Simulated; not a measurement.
# Dielectric function and optical constants of HfO2

What colour and refractive index does HfO2 have at this level of theory? The cell comes from an older database entry, whose edges can differ from later determinations, mostly by under a per cent.

Main program and level: unnamed code; DFT, PBE, plane-wave PAW, default files, scalar-relativistic, independent-particle optical response without local fields.

### Step 1. The starting structure

Symmetry: P2_1/c, No. 14, monoclinic system. The conventional cell has a = 5.118 Å, b = 5.186 Å, c = 5.284 Å, α = 90.00°, β = 99.35°, γ = 90.00°. Nearest to Hf lie 7 O at 2.03 to 2.25 Å. O has 3 Hf at 2.03 to 2.12 Å nearest. Nearest to O lie 4 Hf at 2.14 to 2.25 Å. Farther neighbours and most contacts between anions are not listed.

### Step 2. Ground state and bands

The self-consistent density comes first; it also tells whether there is a gap, which decides the occupations and the need for a Drude term.

This step: DFT, PBE, plane-wave PAW, default files, scalar-relativistic, ground state.

Input file input.yaml:

```yaml
crystal:
  lattice:
    - [5.118, 0.0, 0.0]
    - [0.0, 5.1857, 0.0]
    - [-0.8586630598, 0.0, 5.2138671406]
  atoms:
    - { symbol: Hf, position: [0.2755, 0.4603, 0.708] }
    - { symbol: Hf, position: [0.7245, 0.9603, 0.792] }
    - { symbol: Hf, position: [0.7245, 0.5397, 0.292] }
    - { symbol: Hf, position: [0.2755, 0.0397, 0.208] }
    - { symbol: O, position: [0.0742, 0.1684, 0.8467] }
    - { symbol: O, position: [0.9258, 0.6684, 0.6533] }
    - { symbol: O, position: [0.9258, 0.8316, 0.1533] }
    - { symbol: O, position: [0.0742, 0.3316, 0.3467] }
    - { symbol: O, position: [0.4487, 0.7419, 0.9801] }
    - { symbol: O, position: [0.5513, 0.2419, 0.5199] }
    - { symbol: O, position: [0.5513, 0.2581, 0.0199] }
    - { symbol: O, position: [0.4487, 0.7581, 0.4801] }
kpoints:
  mp_grid: { grid: [5, 5, 5] }
  band_path:
    path:
      - [[0.0, 0.0, 0.0], [0.0, 0.0, 0.5], [-0.43273102, 0.0, 0.57260065], [-0.5, 0.0, 0.5], [-0.5, 0.5, 0.5], [-0.56726898, 0.5, 0.42739935], [-0.5, 0.5, 0.0], [-0.5, 0.0, 0.0], [-0.56726898, 0.0, 0.42739935]]
      - [[-0.43273102, 0.5, 0.57260065], [0.0, 0.5, 0.5], [0.0, 0.5, 0.0]]
      - [[0.0, 0.0, 0.5], [0.0, 0.5, 0.5]]
    npoints: 5
scf:
  occupations: { method: fermi_dirac, width: 0.05 }
  n_extra_bands: 16
hamiltonian:
  xc: pbe
  pseudopotentials: { kind: paw }
output:
  forces: true
  stress: true
  populations: true
  write_bands: true
```

Run with:

```console
> dft run input.yaml --threads 4 --pin off --max-ram 8192MiB --backend cpu --events-out ev --progress --plain --runs-dir out
```

Numbers of over 12 decimals in the logs are rounded to 6 here.

The log of the run:

```text
scf.n_extra_bands = 16 over 76 filled bands (N_el = 152.0): the run solves 92 bands
Engine: dft, aarch64-unknown-linux-gnu
Pseudopotentials: kind: paw
Pseudopotential: Hf, paw, valence charge 26, recommended cutoff 420 eV (normal), Hf.paw
Pseudopotential: O, paw, valence charge 6, recommended cutoff 420 eV (normal), O.paw
Functional definition: PBE
  parameter kappa = 0.804
  parameter beta = 0.066725
  exchange = pbe_x(kappa = kappa, mu = beta*pi^2/3)
  correlation = pbe_c(beta = beta)
Crystal: 12 atoms, lattice volume = 138.378 Å³
Basis set: ecut = 420 eV, 2699 PW (Γ), exchange–correlation on 72×72×72 points (8 copies of the dense FFT grid, shifted against one another)
Bands: 92, of which v1, the nominal top of the filled ones, is band 76 counted from 1 (75 counted from 0)
Symmetry: 4 space group operations
Space group: P21/c (ITA 14), of the structure as read, at distance tolerance 5.2e-5 Å
k-points: 39 of 125
Non-local potential: Hf, projectors of the file, l = 0: 3, l = 1: 2, l = 2: 2, l = 3: 3
Non-local potential: O, projectors of the file, l = 0: 2, l = 1: 2, l = 2: 1
PAW form: soft (Blöchl's): semilocal exchange-correlation on the pseudo side does not see the compensation charge
PAW one-centre angular grid: Hf, 590 points (default); XC on 64 Gauss nodes
PAW one-centre angular grid: O, 110 points (default); XC on 64 Gauss nodes
Initial density: superposition of atomic densities (neutral atoms: chi_scale 0, normalization atom), corrected by the library's trained network
Initial wavefunctions: pseudopotential atomic-orbital guess
Functional: x = pbe(κ = 0.804, μ = 0.219515), c = pbe(β = 0.066725)
SCF iter   1: F=—  HF=-67446.629165 eV  |F-HF|=—  |Δ(HF+E_count)|=         —  Δρ=2.97e-3  dr2=5.20e-3  ethr=1.77e-3  ⟨swp⟩=5.4  Hψ=11237  notcnv=0  defer=103
preconditioner: auto → Resta (q_TF=auto, 2.771 Å⁻¹)  ε∞=5.3  [insulator: Δε(μ)=4.219 eV  Ē_g=18.204 eV  σ=0.050 eV  W_gap=1.00  n_scr=52 (ndim 8)  ℏωp=37.9 eV  f_vac=0.076  D(μ)=0.00/eV (n_scr^D=0)  ε∞_Penn≈5.3]
SCF iter   2: F=—  HF=-67446.630439 eV  |F-HF|=—  |Δ(HF+E_count)|=   1.27e-3  Δρ=1.51e-3  dr2=1.08e-3  ethr=3.42e-6  ⟨swp⟩=2.0  Hψ=6640  notcnv=0  defer=129
SCF iter   3: F=—  HF=-67446.631181 eV  |F-HF|=—  |Δ(HF+E_count)|=   7.42e-4  Δρ=5.61e-4  dr2=2.59e-4  ethr=7.11e-7  ⟨swp⟩=2.0  Hψ=5395  notcnv=0  defer=129
SCF iter   4: F=—  HF=-67446.631321 eV  |F-HF|=—  |Δ(HF+E_count)|=   1.41e-4  Δρ=1.08e-4  dr2=1.48e-5  ethr=1.71e-7  ⟨swp⟩=2.0  Hψ=5546  notcnv=0  defer=129
SCF iter   5: F=—  HF=-67446.631308 eV  |F-HF|=—  |Δ(HF+E_count)|=   1.32e-5  Δρ=4.99e-5  dr2=3.48e-6  ethr=9.74e-9  ⟨swp⟩=2.0  Hψ=5562  notcnv=0  defer=129
SCF iter   6: F=—  HF=-67446.631309 eV  |F-HF|=—  |Δ(HF+E_count)|=   5.94e-7  Δρ=2.21e-5  dr2=5.42e-7  ethr=2.29e-9  ⟨swp⟩=2.0  Hψ=5546  notcnv=0  defer=129
SCF iter   7: F=-67446.631309 eV  HF=-67446.631309 eV  |F-HF|=7.02e-8  |Δ(HF+E_count)|=   1.15e-7  Δρ=6.04e-6  dr2=5.50e-8  ethr=6.58e-11  ⟨swp⟩=10.4  Hψ=15268  notcnv=0
SCF 1 converged in 7 iterations: F = -67446.631309 eV  dr2 = 5.50e-8
  greatest PAW one-centre occupation: 0.999 electrons in one spin orbital (limit 2), on the Hf atom at site 3 (counted from 0), in its partial waves of l = 0
NSCF: frozen V_eff on 58 k-points
SCF converged after 7 iterations
Free energy (F): -67446.631309 eV
Harris-Foulkes:  -67446.631309 eV  (|F-HF|=7.02e-8)
Internal energy: -67446.631309 eV  (E = F + TS)
E sigma→0 (E₀):  -67446.631309 eV
Fermi energy:    16.226758 eV
--- Per-component energies (eV) ---
  E_band       = 13.386114
  E_kinetic    = 3092.449531
  E_local      = -24595.721394  (includes V_loc(G=0)·N_el)
  E_nonlocal   = -4587.060286
  E_hartree    = 11256.349101
  E_xc         = -1792.283522
  E_vxc        = -1820.681947  (∫ρ·V_xc dr)
  E_paw        = -28975.022766  (= ΣΔE_a)
  E_vpaw       = 5411.704910  (= ΣTr[D̂ρ^β])
  E_aug_tail   = 0.019878  (compensation charges beyond the density's cutoff)
  E_ewald      = -21845.361851
  E_smearing   = -0.000000  (= −TS)
  E_closure    = -0.000000  (closes the sum)
  Σ components = -67446.631309   (vs F -67446.631309, Δ=0.00e0)
--- Forces (eV/Å), atoms counted from 1 ---
  atom   1  Hf     0.20596581     0.00576794     0.09210717
  atom   2  Hf    -0.20596581     0.00576794    -0.09210717
  atom   3  Hf    -0.20596581    -0.00576794    -0.09210717
  atom   4  Hf     0.20596581    -0.00576794     0.09210717
  atom   5  O     -0.41506854    -0.18309107    -0.16181363
  atom   6  O      0.41506854    -0.18309107     0.16181363
  atom   7  O      0.41506854     0.18309107     0.16181363
  atom   8  O     -0.41506854     0.18309107    -0.16181363
  atom   9  O     -0.15325918     0.03066391    -0.07366097
  atom  10  O      0.15325918     0.03066391     0.07366097
  atom  11  O      0.15325918    -0.03066391     0.07366097
  atom  12  O     -0.15325918    -0.03066391    -0.07366097
  max |Σ_I F_I| component: 5.55e-17 eV/Å
--- Stress (GPa, compression-positive) ---
        5.843855       0.000000       0.469115
        0.000000       5.221757       0.000000
        0.469114       0.000000       6.529220
  P = ⅓ Tr σ = 5.8649 GPa (58.649 kbar)
--- Band table (eV; the first three rows and the last of 39) ---
  k-point 0: bands = [... 72 lower, 13.6273, 13.6436, 13.9810, 14.1213, 18.7055, 19.2716, 19.4465, 19.6675, ... 12 higher]
  k-point 1: bands = [... 72 lower, 13.3529, 13.5928, 13.8568, 13.9846, 18.7677, 19.1957, 19.2620, 19.7540, ... 12 higher]
  k-point 2: bands = [... 72 lower, 13.4231, 13.4585, 13.5634, 13.7475, 18.8857, 19.0207, 19.3251, 19.5040, ... 12 higher]
  k-point 38: bands = [... 72 lower, 13.1871, 13.2450, 13.3520, 13.5094, 18.8370, 18.9715, 19.3815, 19.6179, ... 12 higher]
--- Löwdin populations: 12 sites ---
  site symbol       q [e]
     0     Hf     24.5767
     1     Hf     24.5767
     2     Hf     24.5767
     3     Hf     24.5767
     4      O      6.6438
     5      O      6.6438
     6      O      6.6438
     7      O      6.6438
     8      O      6.6857
     9      O      6.6857
    10      O      6.6857
    11      O      6.6857
  spilling = 0.002468 (of n_electrons = 152.000000)
```

Elapsed: 13 s, on 4 threads of Arm Neoverse V2, shared host; peak memory 0.89 GiB; 50 s of CPU time.

This step gave:

| Property | Result |
| --- | --- |
| free energy | -67446.6313 eV |
| Fermi energy | 16.23 eV |
| gap by band count | 4.205 eV |
| electrons | 152 |
| symmetry operations | 4 |
| pressure | 5.865 GPa |
| gap on the k-mesh | 4.205 eV |
| volume | 138.4 Å³ |
| gap on the path | 4.154 eV |
| least direct gap on the path | 4.226 eV |

There is a gap, 4.15 eV on the path, so no carriers' term is needed. The cell is left with a pressure of 5.9 GPa and forces up to 0.48 eV/Å, as it stands unrelaxed at this level.

The electronic bands at the labelled points (eV, zero at the Fermi level; v1 is the highest filled band, c1 the lowest empty one):

| point | v4 | v3 | v2 | v1 | c1 | c2 | c3 | c4 |
| --- | --- | --- | --- | --- | --- | --- | --- | --- |
| Γ | -2.60 | -2.58 | -2.25 | -2.10 | 2.48 | 3.04 | 3.22 | 3.44 |
| 0.60 of the way | -2.82 | -2.68 | -2.51 | -2.38 | 2.60 | 2.87 | 3.06 | 3.41 |
| Y | -2.89 | -2.89 | -2.57 | -2.57 | 2.73 | 2.73 | 3.17 | 3.17 |
| 0.40 of the way | -2.98 | -2.86 | -2.63 | -2.44 | 2.50 | 2.75 | 3.09 | 3.29 |
| H | -3.14 | -2.83 | -2.73 | -2.45 | 2.28 | 2.48 | 3.38 | 3.51 |
| 0.40 of the way | -3.12 | -2.90 | -2.70 | -2.51 | 2.31 | 2.43 | 3.43 | 3.52 |
| C | -3.03 | -3.03 | -2.60 | -2.60 | 2.37 | 2.37 | 3.48 | 3.48 |
| 0.40 of the way | -2.94 | -2.94 | -2.67 | -2.67 | 2.38 | 2.38 | 3.40 | 3.40 |
| E | -3.11 | -3.11 | -2.82 | -2.82 | 2.54 | 2.54 | 3.24 | 3.24 |
| 0.40 of the way | -3.10 | -3.10 | -2.81 | -2.81 | 2.54 | 2.54 | 3.25 | 3.25 |
| M1 | -3.10 | -3.10 | -2.79 | -2.79 | 2.56 | 2.56 | 3.27 | 3.27 |
| 0.40 of the way | -3.13 | -3.13 | -2.77 | -2.77 | 2.65 | 2.65 | 3.25 | 3.25 |
| A | -2.96 | -2.96 | -2.67 | -2.67 | 2.76 | 2.76 | 3.22 | 3.22 |
| 0.40 of the way | -3.07 | -2.77 | -2.72 | -2.51 | 2.47 | 2.70 | 3.19 | 3.44 |
| X | -2.76 | -2.64 | -2.57 | -2.20 | 2.05 | 3.09 | 3.19 | 3.22 |
| 0.60 of the way | -3.00 | -2.91 | -2.63 | -2.20 | 2.14 | 2.74 | 3.26 | 3.38 |
| H1 | -3.14 | -2.83 | -2.73 | -2.45 | 2.28 | 2.48 | 3.38 | 3.51 |
| jump to M | -3.10 | -3.10 | -2.79 | -2.79 | 2.56 | 2.56 | 3.27 | 3.27 |
| 0.40 of the way | -3.04 | -3.04 | -2.71 | -2.71 | 2.62 | 2.62 | 3.36 | 3.36 |
| D | -3.00 | -3.00 | -2.70 | -2.70 | 2.91 | 2.91 | 3.07 | 3.07 |
| 0.40 of the way | -2.87 | -2.87 | -2.63 | -2.63 | 2.98 | 2.98 | 3.19 | 3.19 |
| Z | -2.89 | -2.89 | -2.51 | -2.51 | 3.03 | 3.03 | 3.52 | 3.52 |
| jump to Y | -2.89 | -2.89 | -2.57 | -2.57 | 2.73 | 2.73 | 3.17 | 3.17 |
| 0.40 of the way | -2.87 | -2.87 | -2.65 | -2.65 | 2.77 | 2.77 | 3.24 | 3.24 |
| D | -3.00 | -3.00 | -2.70 | -2.70 | 2.91 | 2.91 | 3.07 | 3.07 |

### Step 3. Spectrum

With the density converged, the vertical transitions are summed over the zone.

This step: DFT, PBE, plane-wave PAW, default files, scalar-relativistic, independent-particle optical response without local fields.

input.yaml, the sections that differ from step 2:

```yaml
kpoints:
  mp_grid: { grid: [5, 5, 5] }
scf:
  occupations: { method: fixed }
output:
  optics:
    e_range: [0, 14]
    de: 0.05
    sigma: 0.15
    nscf_kmesh: { grid: [4, 4, 4] }
    bands: { spectra_wanted_up_to: 14 }
# crystal, hamiltonian: as in step 2
```

The log of the run:

```text
[...]
Crystal: 12 atoms, lattice volume = 138.378 Å³
Basis set: ecut = 420 eV, 2699 PW (Γ)
Bands: 92, of which v1, the nominal top of the filled ones, is band 76 counted from 1 (75 counted from 0)
Symmetry: 4 space group operations
[...]
k-points: 39 of 125
[...]
SCF iter   1: F=—  HF=-67446.629211 eV  |F-HF|=—  |Δ(HF+E_count)|=         —  Δρ=2.97e-3  dr2=5.19e-3  ethr=1.77e-3  ⟨swp⟩=4.5  Hψ=9971  notcnv=0  defer=452
[...]
SCF iter  12: F=-67446.631388 eV  HF=-67446.631388 eV  |F-HF|=2.91e-11  |Δ(HF+E_count)|=  5.82e-11  Δρ=6.96e-8  dr2=6.18e-12  ethr=1.00e-12  ⟨swp⟩=10.1  Hψ=12443  notcnv=0
SCF 1 converged in 12 iterations: F = -67446.631388 eV  dr2 = 6.18e-12
[...]
NSCF: frozen V_eff on 30 k-points
[...]
output.optics: what the bands over the 126 summed would add to eps1, eps2 and the energy-loss function is held between a lower and an upper bound (9 Lanczos steps). eps1, eps2 and their loss function (loss_summed_bands) are given on every row as the summed bands alone make them. Along an axis, on a row where the two bounds hold the loss function to about 1 % of the greater of itself and 0.5 % of |1/eps|, its cell (loss_completed) is given, with the completed eps1 and eps2 that it is formed of (a cell that is left empty reads nan in the table and null in the record). The two bounds hold it so along every axis on all 281 rows up to 14.000 eV. [rest of the remark cut]
SCF converged after 12 iterations
Free energy (F): -67446.631388 eV
[...]
Internal energy: -67446.631388 eV  (E = F + TS)
E sigma→0 (E₀):  -67446.631388 eV
Fermi energy:    14.121274 eV
[...]
--- Band table (eV; the first three rows and the last of 39) ---
  k-point 0: bands = [... 72 lower, 13.6273, 13.6437, 13.9810, 14.1213, 18.7056, 19.2716, 19.4466, 19.6676, ... 12 higher]
  k-point 1: bands = [... 72 lower, 13.3529, 13.5929, 13.8568, 13.9846, 18.7678, 19.1958, 19.2620, 19.7540, ... 12 higher]
  k-point 2: bands = [... 72 lower, 13.4231, 13.4585, 13.5635, 13.7475, 18.8857, 19.0208, 19.3252, 19.5041, ... 12 higher]
  k-point 38: bands = [... 72 lower, 13.1871, 13.2451, 13.3520, 13.5095, 18.8371, 18.9716, 19.3816, 19.6179, ... 12 higher]
```

Run time: 2.2 min. Hardware: 4 threads; peak memory 2.9 GiB.

Numbers from this step:

* electronic dielectric constant ε∞, mean over x, y and z (by symmetry where fewer were run): 5.058
* absorption onset, first axis (α over 10⁴ cm⁻¹, or the direct gap if that lies higher): 4.617 eV
* main peak of Im epsilon, first axis: 7.311 eV
* least direct gap on the mesh: 4.247 eV
* bands summed: 126
* spectra valid up to: 22.88 eV
* program's estimate of the k-sum error in Im epsilon: 0.1 %
* electrons in the f-sum: 66.36

The Im ε has structure finer than the step of the table below, so its rows give means over 0.5 eV, whole bins alone (the curve runs from 0 to 14 eV). Peaks (eV: height): E ∥ x 5.90: 6.60, 7.30: 7.05, 9.80: 6.92; E ∥ y 7.60: 6.93, 9.05: 7.23; E ∥ z 9.65: 9.23.

The Im ε by photon energy; means over each step:

```
photon energy (eV)   E ∥ x   E ∥ y   E ∥ z
               3.5       0       0       0
               4.0  2.1e-4  0.0550  1.4e-4
               4.5  0.0803   0.657  0.0310
               5.0    1.17    1.35   0.480
               5.5    4.40    4.09    1.95
               6.0    6.09    5.28    4.28
               6.5    5.37    5.36    4.81
               7.0    6.54    5.75    4.63
               7.5    6.65    6.60    5.23
               8.0    6.11    6.23    5.44
               8.5    5.89    6.46    6.43
               9.0    6.47    7.10    8.04
               9.5    6.35    6.79    9.00
              10.0    6.69    6.80    8.48
              10.5    6.20    6.13    6.92
              11.0    4.83    4.51    5.25
              11.5    3.84    3.32    3.48
              12.0    2.98    3.02    2.72
              12.5    2.40    2.46    2.04
              13.0    1.83    2.02    1.52
              13.5    1.59    1.84    1.34
```

The Re ε by photon energy:

| photon energy (eV) | E ∥ x | E ∥ y | E ∥ z |
| --- | --- | --- | --- |
| 0.0 | 5.14 | 5.16 | 4.87 |
| 0.5 | 5.16 | 5.18 | 4.88 |
| 1.0 | 5.20 | 5.22 | 4.92 |
| 1.5 | 5.28 | 5.30 | 4.98 |
| 2.0 | 5.40 | 5.43 | 5.08 |
| 2.5 | 5.57 | 5.60 | 5.21 |
| 3.0 | 5.81 | 5.85 | 5.39 |
| 3.5 | 6.14 | 6.21 | 5.65 |
| 4.0 | 6.66 | 6.86 | 6.02 |
| 4.5 | 7.61 | 7.59 | 6.63 |
| 5.0 | 9.26 | 8.82 | 7.72 |
| 5.5 | 10.1 | 9.37 | 8.96 |
| 6.0 | 6.61 | 6.77 | 7.82 |
| 6.5 | 6.10 | 6.49 | 6.60 |
| 7.0 | 6.00 | 5.83 | 6.2 |
| 7.5 | 3.82 | 5.24 | 5.86 |
| 8.0 | 3.44 | 3.73 | 5.55 |
| 8.5 | 3.12 | 3.95 | 5.72 |
| 9.0 | 2.74 | 2.73 | 4.75 |
| 9.5 | 2.20 | 1.66 | 2.71 |
| 10.0 | 0.737 | 0.786 | -0.0950 |
| 10.5 | -0.417 | -1.22 | -1.52 |
| 11.0 | -1.23 | -1.45 | -2.29 |
| 11.5 | -1.41 | -1.31 | -2.30 |
| 12.0 | -1.34 | -0.746 | -1.67 |
| 12.5 | -1.08 | -0.839 | -1.37 |
| 13.0 | -0.758 | -0.564 | -0.799 |
| 13.5 | -0.290 | -0.237 | -0.345 |
| 14.0 | -0.128 | -0.0662 | -0.139 |

The loss function −Im 1/ε at q → 0 by energy loss; read off at these points:

```csv
energy loss (eV),E ∥ x,E ∥ y,E ∥ z
3.5,0,0,0
4.0,0,1.5e-4,0
4.5,6.6e-4,0.0121,4.1e-4
5.0,0.0138,0.0144,0.00790
5.5,0.0384,0.0397,0.0221
6.0,0.0756,0.0720,0.0557
6.5,0.0809,0.0761,0.0731
7.0,0.0829,0.0857,0.0768
7.5,0.113,0.0922,0.0847
8.0,0.124,0.119,0.0900
8.5,0.133,0.112,0.0869
9.0,0.129,0.121,0.0923
9.5,0.143,0.141,0.101
10.0,0.148,0.146,0.118
10.5,0.158,0.155,0.138
11.0,0.198,0.202,0.161
11.5,0.231,0.264,0.203
12.0,0.281,0.306,0.266
12.5,0.346,0.372,0.337
13.0,0.475,0.463,0.517
13.5,0.613,0.530,0.706
14.0,0.676,0.589,0.761
```

Table of reflectivity at normal incidence by photon energy; read off at these points:

```csv
photon energy (eV),E ∥ x (%),E ∥ y (%),E ∥ z (%)
0.00,15.1,15.1,14.2
0.50,15.1,15.2,14.2
1.00,15.2,15.3,14.3
1.50,15.5,15.6,14.5
2.00,15.9,15.9,14.8
2.50,16.4,16.5,15.3
3.00,17.1,17.2,15.8
3.50,18.1,18.3,16.6
4.00,19.5,20.0,17.7
4.50,21.9,22.0,19.4
5.00,25.8,24.9,22.2
5.50,30.1,28.5,25.5
5.85,30.3,28.2,27.4
6.00,28.8,27.0,26.8
6.50,25.8,27.0,26.0
7.00,29.2,27.1,24.5
7.30,29.7,27.5,25.6
7.50,28.9,29.2,25.6
8.00,27.4,27.4,25.6
8.50,26.6,28.3,28.3
9.00,29.5,31.2,32.1
9.50,28.7,31.3,36.0
10.00,33.3,33.4,39.7
10.50,36.1,39.2,41.6
10.80,38.4,38.7,43.7
11.00,37.0,38.2,43.9
11.35,37.6,37.8,46.8
11.50,37.4,36.5,45.8
12.00,37.1,30.9,41.1
12.50,34.7,31.5,40.0
13.00,31.3,27.8,33.5
13.50,23.3,22.7,24.7
14.00,20.2,19.8,20.3
```

Table of refractive index n and extinction k by photon energy:

```
photon energy (eV)  n, E ∥ x  k, E ∥ x  n, E ∥ y  k, E ∥ y
               0.0      2.27         0      2.27         0
               0.5      2.27         0      2.28         0
               1.0      2.28         0      2.29         0
               1.5      2.30         0      2.30         0
               2.0      2.32         0      2.33         0
               2.5      2.36         0      2.37         0
               3.0      2.41         0      2.42         0
               3.5      2.48         0      2.49         0
               4.0      2.58         0      2.62   0.00131
               4.5      2.76   0.00690      2.76     0.128
               5.0      3.05     0.197      2.98     0.191
               5.5      3.25     0.730      3.13     0.666
               6.0      2.81      1.13      2.78     0.974
               6.5      2.66     0.976      2.74      1.01
               7.0      2.74      1.22      2.65      1.10
               7.5      2.40      1.39      2.63      1.30
               8.0      2.29      1.34      2.34      1.32
               8.5      2.21      1.32      2.40      1.35
               9.0      2.23      1.49      2.29      1.58
               9.5      2.09      1.48      2.07      1.62
              10.0      1.93      1.73      1.95      1.74
              10.5      1.72      1.84      1.60      1.94
              11.0      1.35      1.75      1.28      1.76
              11.5      1.15      1.65      1.05      1.55
              12.0     0.972      1.51      1.10      1.40
              12.5     0.881      1.36     0.921      1.30
              13.0     0.768      1.16     0.870      1.15
              13.5     0.811     0.974     0.904      1.03
              14.0     0.820     0.895     0.903     0.939
```

At chosen wavelengths:

| wavelength (nm) | n x | k x | R (%) x | 1/α x | n y | k y | R (%) y | 1/α y |
| --- | --- | --- | --- | --- | --- | --- | --- | --- |
| 1550 | 2.28 | 0.000 | 15.2 | over 1 mm | 2.28 | 0.000 | 15.2 | over 1 mm |
| 1064 | 2.29 | 0.000 | 15.3 | over 1 mm | 2.29 | 0.000 | 15.4 | over 1 mm |
| 633 | 2.32 | 0.000 | 15.8 | over 1 mm | 2.33 | 0.000 | 15.9 | over 1 mm |
| 450 | 2.38 | 0.000 | 16.7 | over 1 mm | 2.39 | 0.000 | 16.8 | over 1 mm |
| 405 | 2.42 | 0.000 | 17.2 | over 1 mm | 2.43 | 0.000 | 17.3 | over 1 mm |
| 308 | 2.59 | 0.000 | 19.6 | over 1 mm | 2.63 | 0.003 | 20.1 | 9.2 µm |
| 193 | 2.65 | 1.003 | 26.0 | 15 nm | 2.77 | 0.970 | 26.9 | 16 nm |

Rows near the edge hang on the gap, which this functional as a rule makes too small, and phonon-assisted absorption is left out.

Through 1 µm of it, D65 light comes out colourless, dimmed by reflection (x = 0.314, y = 0.330; 73 % transmitted).

The f-sum over the summed bands holds 66.4 of the cell's 152 electrons outside the frozen cores, 104 of which lie in bands more than 12 eV below the Fermi level, whose transitions come at higher energies. Up to 14 eV the strength has a mean oscillator energy of 8.6 eV, and these transitions give 79 % of ε∞ − 1 along x; the rest comes from higher ones.

[end of part 1 of 2]

[Logs are printed without paths, hosts, clocks, repeated set-up lines and the standing remarks that a program may print on its own settings, such as how far it seeks lower states.]

[Hosts, paths, dates, database ids (printed as entryN), source tags and the programs' standing remarks are cut or masked in the printed files.]
